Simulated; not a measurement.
# TiO2 (I4_1/amd): O_i (4-fold void), q = +1

One charge state (+1) of a self-interstitial in TiO2 (I4_1/amd), run in a cell of 96 host atoms with 1 O put in.

Main program and level: unnamed code; plane-wave PAW DFT, r2SCAN; relaxation and single points of a defect supercell at fixed charge in a uniform background.

## Step 1: The starting structure

The cell holds 97 atoms: 32 Ti and 65 O. Its edges and angles: a = 10.684 Å, b = 10.684 Å, c = 9.593 Å, α = 90.0°, β = 90.0°, γ = 90.0°. It derives from TiO2 (space group I4_1/amd). Nearest the centre at fractional (0.625, 0.375, 0.250): O97 at 0.00 Å, O64 at 1.93 Å, O85 at 1.93 Å, O95 at 1.93 Å, O70 at 1.93 Å, Ti53 at 2.67 Å, Ti56 at 2.67 Å, Ti77 at 2.67 Å. The cell carries charge +1.

The host's dielectric constants go in as inputs: (6.86, 6.86, 6.30) for the electrons alone, (65.68, 65.68, 30.22) with the ions, computed on the host (DFPT, PBEsol, on the r2SCAN cell), and a cell off the functional's own equilibrium shifts the ionic part.

The cell's shortest repeat is 9.6 Å.

The total moment is held at 1 μB.

## Step 2: Relaxation, r2SCAN

Each atom starts 0.05 Å or so off its site in a random direction: a symmetric start keeps its symmetry, and would miss off-centre moves and Jahn–Teller distortions. Forces are taken at one point at (¼, ¼, ¼). The cell holds 1 electron fewer than the neutral one, with a uniform background that keeps it neutral on the whole. The electron count is odd, so at least one spin is unpaired; this run locks the moment at 1 μB.

File qp1_M1.relax/input.yaml:

```yaml
crystal:
  lattice:
    - [3.77722781, 3.77722781, 0.0]
    - [-3.77722781, 3.77722781, 0.0]
    - [0.0, 0.0, 9.59309384]
  atoms:
    - { symbol: Ti, position: [0.0, 0.0, 0.0] }
    - { symbol: Ti, position: [0.0, 0.5, 0.5] }
    - { symbol: Ti, position: [0.5, 0.0, 0.5] }
    - { symbol: Ti, position: [0.5, 0.5, 0.0] }
    - { symbol: Ti, position: [0.25, 0.25, 0.25] }
    - { symbol: Ti, position: [0.25, 0.75, 0.75] }
    - { symbol: Ti, position: [0.75, 0.25, 0.75] }
    - { symbol: Ti, position: [0.75, 0.75, 0.25] }
    - { symbol: O, position: [0.25, 0.25, 0.45716038] }
    - { symbol: O, position: [0.25, 0.75, 0.95716038] }
    - { symbol: O, position: [0.75, 0.25, 0.95716038] }
    - { symbol: O, position: [0.75, 0.75, 0.45716038] }
    - { symbol: O, position: [0.0, 0.0, 0.20716038] }
    - { symbol: O, position: [0.0, 0.5, 0.70716038] }
    - { symbol: O, position: [0.5, 0.0, 0.70716038] }
    - { symbol: O, position: [0.5, 0.5, 0.20716038] }
    - { symbol: O, position: [0.25, 0.25, 0.04283962] }
    - { symbol: O, position: [0.25, 0.75, 0.54283962] }
    - { symbol: O, position: [0.75, 0.25, 0.54283962] }
    - { symbol: O, position: [0.75, 0.75, 0.04283962] }
    - { symbol: O, position: [0.0, 0.0, 0.79283962] }
    - { symbol: O, position: [0.0, 0.5, 0.29283962] }
    - { symbol: O, position: [0.5, 0.0, 0.29283962] }
    - { symbol: O, position: [0.5, 0.5, 0.79283962] }
  supercell: [2, 2, 1]
  defects: [{ interstitial: { symbol: O, position: [0.625, 0.375, 0.25] } }]
total_charge: 1
basis:
  ecutwfc: 500
  xc_grid: 2
hamiltonian:
  xc: r2scan
  pseudopotentials: { kind: paw, paw: { folder: soft_1 } }
kpoints:
  mp_grid: { grid: [1, 1, 1], shift: [0.25, 0.25, 0.25] }
magnetization:
  spin_polarized: true
  initial_magnetization: 1
  spin_locking: { lock_magnetization: hard }
scf:
  occupations: { method: fixed }
  max_iter: 100
output:
  forces: true
  charged_corrections: { epsilon: [6.86, 6.86, 6.3], static_epsilon: [65.68, 65.68, 30.22] }
relax:
  f_tol: 0.02
  max_steps: 80
  random_displacement: { amplitude: 0.05, seed: 9380 }
checkpoint:
  write: "../qp1_M1.relax.run"
  compress: false
  write_wavefunctions: true
  write_every: 100000
```

Command:

```console
dft run input.yaml --threads 32 --pin off --max-ram 56524MiB --backend cuda --events-out ev --progress --plain --runs-dir out --max-vram 78GiB
```

The log of the run:

```text
[... repeated set-up lines and file paths are left out, and long positions are rounded to six places ...]
Warning: This run holds its total moment fixed (magnetization.spin_locking.lock_magnetization: hard) and mixes its density by anderson or broyden (scf.mixing.algorithm, typed or taken by auto). Slabs  [...]
Engine: dft, aarch64-unknown-linux-gnu
[...]
Pseudopotential: Ti, paw, valence charge 12, recommended cutoff 500 eV (meta_gga), soft_1/Ti.paw
Pseudopotential: O, paw, valence charge 6, recommended cutoff 500 eV (meta_gga), soft_1/O.paw
Functional definition: r2SCAN
[...]
Crystal: 97 atoms, lattice volume = 1094.952 Å³
Basis set: ecut = 500 eV, 27819 PW (Γ), exchange–correlation on 160×160×144 points (8 copies of the dense FFT grid, shifted against one another)
Bands: 484, of which v1, the nominal top of the filled ones, is band 387 counted from 1 (386 counted from 0)
[...]
relax step   1: F+E_penalty+E_count = -117249.61141858 eV  Δ(F+E_penalty+E_count) = +0.000e0 eV  max|allowed force component| = 2.951e0 eV/Å  Δτ_max = 0.0000 Å  (30 SCF iters, dr2 threshold 1.00e-5 eV [...]
[... the SCF cycles and remarks between the steps are left out from here to the last step ...]
relax step   7: F+E_penalty+E_count = -117254.00161198 eV  Δ(F+E_penalty+E_count) = -2.272e-1 eV  max|allowed force component| = 1.079e0 eV/Å  Δτ_max = 0.1951 Å  (8 SCF iters, dr2 threshold 1.00e-4 eV [...]
relax step  10: F+E_penalty+E_count = -117254.20800483 eV  Δ(F+E_penalty+E_count) = -5.736e-2 eV  max|allowed force component| = 9.893e-2 eV/Å  Δτ_max = 0.0976 Å  (12 SCF iters, accepted)
[...]
SCF 15 converged in 7 iterations: F = -117254.234291 eV  dr2 = 5.06e-6
[...]
relax step  16: F+E_penalty+E_count = -117254.23480678 eV  Δ(F+E_penalty+E_count) = -5.153e-4 eV  max|allowed force component| = 1.182e-2 eV/Å  Δτ_max = 0.0102 Å  (9 SCF iters, accepted)
[...]
```

Run time: 31 s. Hardware: 1 × NVIDIA GB200 with 32 threads of Arm Neoverse V2, shared host; peak memory 2.9 GiB; 97 s of CPU time.

The steps of the relaxation:

```tsv
step	energy less that of the first step (eV)	largest force component (eV/Å)
1	0.0000	2.9512
2	-1.9322	1.0548
3	-2.8449	1.6701
4	-3.4251	2.4224
5	-3.9471	0.9552
6	-4.1630	1.1439
7	-4.3902	1.0789
8	-4.5392	0.3751
9	-4.5041	1.1139
10	-4.5966	0.0989
11	-4.6099	0.1770
12	-4.6140	0.1417
13	-4.6210	0.1074
14	-4.6212	0.1190
15	-4.6229	0.0282
16	-4.6234	0.0118
```

Relaxation step 9 was tried and not accepted.

The atoms that moved most (Å, from the sites as typed, ahead of the random displacement, the mean shift of all atoms taken out):

```tsv
atom	dx	dy	dz	length
O97	0.001	-1.177	0.386	1.239
O70	0.001	-0.664	-0.029	0.665
Ti8	-0.221	0.017	-0.037	0.225
Ti53	0.221	0.017	-0.038	0.225
O64	0.154	0.030	-0.019	0.158
O85	-0.151	0.029	-0.018	0.155
O61	0.153	0.008	-0.019	0.154
O16	-0.151	0.008	-0.019	0.153
```

The largest force component ends at 0.0118 eV/Å, within the tolerance of 0.02 eV/Å. The energy fell by 4.62 eV, counted from the randomly displaced start.

Neighbours of O97 at the end:

```tsv
atom	distance (Å)
O70	1.376
Ti50	2.142
Ti53	2.260
Ti8	2.262
O85	2.507
O64	2.508
O57	2.525
O12	2.527
```

Among the atoms that came to bonding distance: O70–O97 1.38 Å (from 1.93).

## Step 3: Single point

The relaxed structure is kept and the sampling changed to a 2×2×2 shifted mesh. This run also reports how far each state near the gap is spread, and the spin density at the nuclei.

The sampling is now a 2×2×2 shifted mesh.

File qp1_M1.point/input.yaml:

```yaml
crystal:
  checkpoint: "../qp1_M1.relax.run"
  host: checkpoint
total_charge: 1
basis:
  ecutwfc: 500
  xc_grid: 2
hamiltonian:
  xc: r2scan
  pseudopotentials: { kind: paw, paw: { folder: soft_1 } }
kpoints:
  mp_grid: { grid: [2, 2, 2], shift: [0.5, 0.5, 0.5] }
magnetization:
  spin_polarized: true
  initial_magnetization: 1
  spin_locking: { lock_magnetization: hard }
scf:
  occupations: { method: fermi_dirac, width: 0.01 }
  max_iter: 100
output:
  forces: true
  eigenvalues: true
  charged_corrections:
    epsilon: [6.86, 6.86, 6.3]
    static_epsilon: [65.68, 65.68, 30.22]
    defect_position: [0.625, 0.375, 0.25]
  eigenstates: { localisation: true }
  populations: true
  efg: {}
checkpoint:
  read: "../qp1_M1.relax.run"
  write: "../qp1_M1.point.run"
  compress: false
  write_wavefunctions: false
  write_every: 100000
```

The log of the run:

```text
[...]
crystal.checkpoint: the structure is that of <dir>, a `relax` run, at its step 16: its result, under r2scan at a charge of 1 e; 97 atoms read, 0 with a starting moment; crystal.structure_sha256 for th [...]
[...]
Crystal: 97 atoms, lattice volume = 1094.952 Å³
Basis set: ecut = 500 eV, 27819 PW (Γ), exchange–correlation on 160×160×144 points (8 copies of the dense FFT grid, shifted against one another)
Bands: 484, of which v1, the nominal top of the filled ones, is band 387 counted from 1 (386 counted from 0)
[...]
k-points: 4 of 8 (time reversal used)
[...]
SCF iter   1: F=—  HF=-117254.226609 eV  |F-HF|=—  |Δ(HF+E_count)|=         —  Δρ=1.35e-4 (↑7.24e-5 ↓1.35e-4)  dr2=4.18e-4  dr2_τ=6.60e-6  dr2_m=2.51e-5  M=1.000 μB ∫|m|=1.284 μB  β_m=1.20  ethr=1.69e [...]
[...]
SCF 1 converged in 7 iterations: F = -117254.231449 eV  dr2 = 4.94e-8
[...]
SCF converged after 7 iterations
[...]
--- Löwdin populations: 97 sites ---
[...]
spilling = 0.003227 (of n_electrons = 773.000000)
[...]
```

Elapsed: 11 s, on 1 × NVIDIA GB200 with 32 threads; peak memory 3.8 GiB.

Under r2SCAN at a 2×2×2 shifted mesh the largest force component on this structure is 0.02 eV/Å.

From eigenstates.tsv, first k-point; energies on the run's zero. The participation number counts the atoms that a state is spread over, of 97; bands count from 0.

```tsv
spin	band	energy (eV)	occupation	participation	largest share on	share
down	380	6.644	1.00	41.1	O59	0.05
down	381	6.653	1.00	35.5	O34	0.07
down	382	6.672	1.00	36.5	O42	0.06
down	383	6.736	1.00	33.1	O58	0.06
down	384	6.804	1.00	38.8	O91	0.04
down	385	6.965	1.00	12.4	O97	0.18
down	386	7.541	0.00	6.4	O97	0.27
down	387	9.834	0.00	33.1	Ti31	0.05
down	388	9.942	0.00	30.1	Ti50	0.06
down	389	10.162	0.00	39.4	Ti29	0.06
down	390	10.241	0.00	37.9	Ti80	0.05
up	381	6.638	1.00	37.1	O34	0.07
up	382	6.651	1.00	35.3	O87	0.06
up	383	6.678	1.00	33.1	O58	0.07
up	384	6.711	1.00	31.8	O22	0.06
up	385	6.803	1.00	39.2	O97	0.06
up	386	6.815	1.00	42.1	O42	0.05
up	387	9.830	0.00	35.2	Ti31	0.04
up	388	9.931	0.00	32.3	Ti50	0.05
up	389	10.158	0.00	40.6	Ti29	0.05
up	390	10.241	0.00	38.2	Ti80	0.05
up	391	10.258	0.00	35.6	Ti29	0.06
```

Under r2SCAN at the first k-point of a 2×2×2 shifted mesh, the highest filled state is spin down, spread over 12 of 97 atoms, and the lowest empty one, 0.58 eV above it, is spin down, spread over 6 of 97 atoms.

The largest moments in the atoms' spheres: O97 0.23, O70 0.23, O85 0.07, O64 0.06, O16 0.06, O61 0.06 μB.

Isotropic hyperfine couplings from the contact spin densities (Fermi contact term with core polarisation, no dipolar part), the largest:

```tsv
atom	isotope	distance from the centre (Å)	contact spin density (e/Å³)	A (MHz)
O97	17O	1.23	0.362	-32.5
O70	17O	2.58	0.355	-31.9
O85	17O	2.08	0.114	-10.2
O64	17O	2.09	0.110	-9.9
O16	17O	4.30	0.109	-9.8
O61	17O	4.30	0.107	-9.6
Ti8	47Ti	2.82	-0.0909	3.4
Ti53	47Ti	2.82	-0.0905	3.4
O57	17O	3.27	0.0354	-3.2
O12	17O	3.27	0.0331	-3.0
```

From the caveats of place-levels on the r2SCAN run of this state at a 2×2×2 shifted mesh, each cut to its opening words:

- charge +1 (1 μB): its displacements don't fall off away from the defect: farther atoms stand 0.013 Å off the host's places
- charge +1 (1 μB): flagged: stability check not made

## Step 4: Outcome

```json
{
  "charge": "+1",
  "total moment": "1.00 μB, locked in the input",
  "energy gained in the first finished relaxation of this state as set up": "4.62 eV, from the start as set up",
  "largest displacement from the places given at the start": "1.24 Å",
  "neighbours of O97": "O 1.38, Ti 2.14, Ti 2.26, Ti 2.26, O 2.51, O 2.51, O 2.52, O 2.53 Å",
  "correction by place-levels, image charge and alignment (r2SCAN)": "0.11 eV",
  "highest filled state at the first k-point": "spin down, spread over 12 of 97 atoms",
  "lowest empty state at the first k-point": "0.58 eV above it, spin down, spread over 6 of 97 atoms",
  "largest moment in an atom's sphere": "0.23 μB on O97; 1 other comes within a tenth of that",
  "largest contact hyperfine coupling": "-33 MHz (17O, O97)"
}
```

In words: At charge +1 the cell relaxes by 4.62 eV from its start (a figure that depends in part on that start) in its first finished relaxation; after the last one (r2SCAN) atoms stand up to 1.24 Å from the places given at the start; at the first k-point the highest filled state is spread over 12 of 97 atoms and the lowest empty one lies 0.58 eV above it. place-levels (r2SCAN) holds charge +1 at 1 μB, and puts (+1/0) at 0.15 eV above the valence top, with a gap of 2.54 eV. The energy fell by 4.623 eV from the randomly displaced start; against the sites as typed, O97 ends farthest off, by 1.24 Å, once the mean shift is taken out. O97 ends 1.23 Å from where it was put, so the defect's name tells the start alone. Against a neutral run at the same places, place-levels reads the difference in charge as narrow (1.17 Å where it is widest against the cell, wide from 1.85 Å); the carrier so read can be that of either run. What this leaves open: r2SCAN makes the gap too small and tends to spread out bound carriers.

[Logs are printed without paths, hosts, clocks, repeated set-up lines and the standing remarks that a program may print on its own settings, such as how far it seeks lower states.]

[Hosts, paths, dates, database ids (printed as entryN), source tags and the programs' standing remarks are cut or masked in the printed files.]

[A defect's name tells the site on which it was built; relaxed atoms can leave that site.]

[For some hosts the program warned that the k-mesh of the response run may be too coarse for force constants and the static dielectric constant; such warnings are not shown here.]
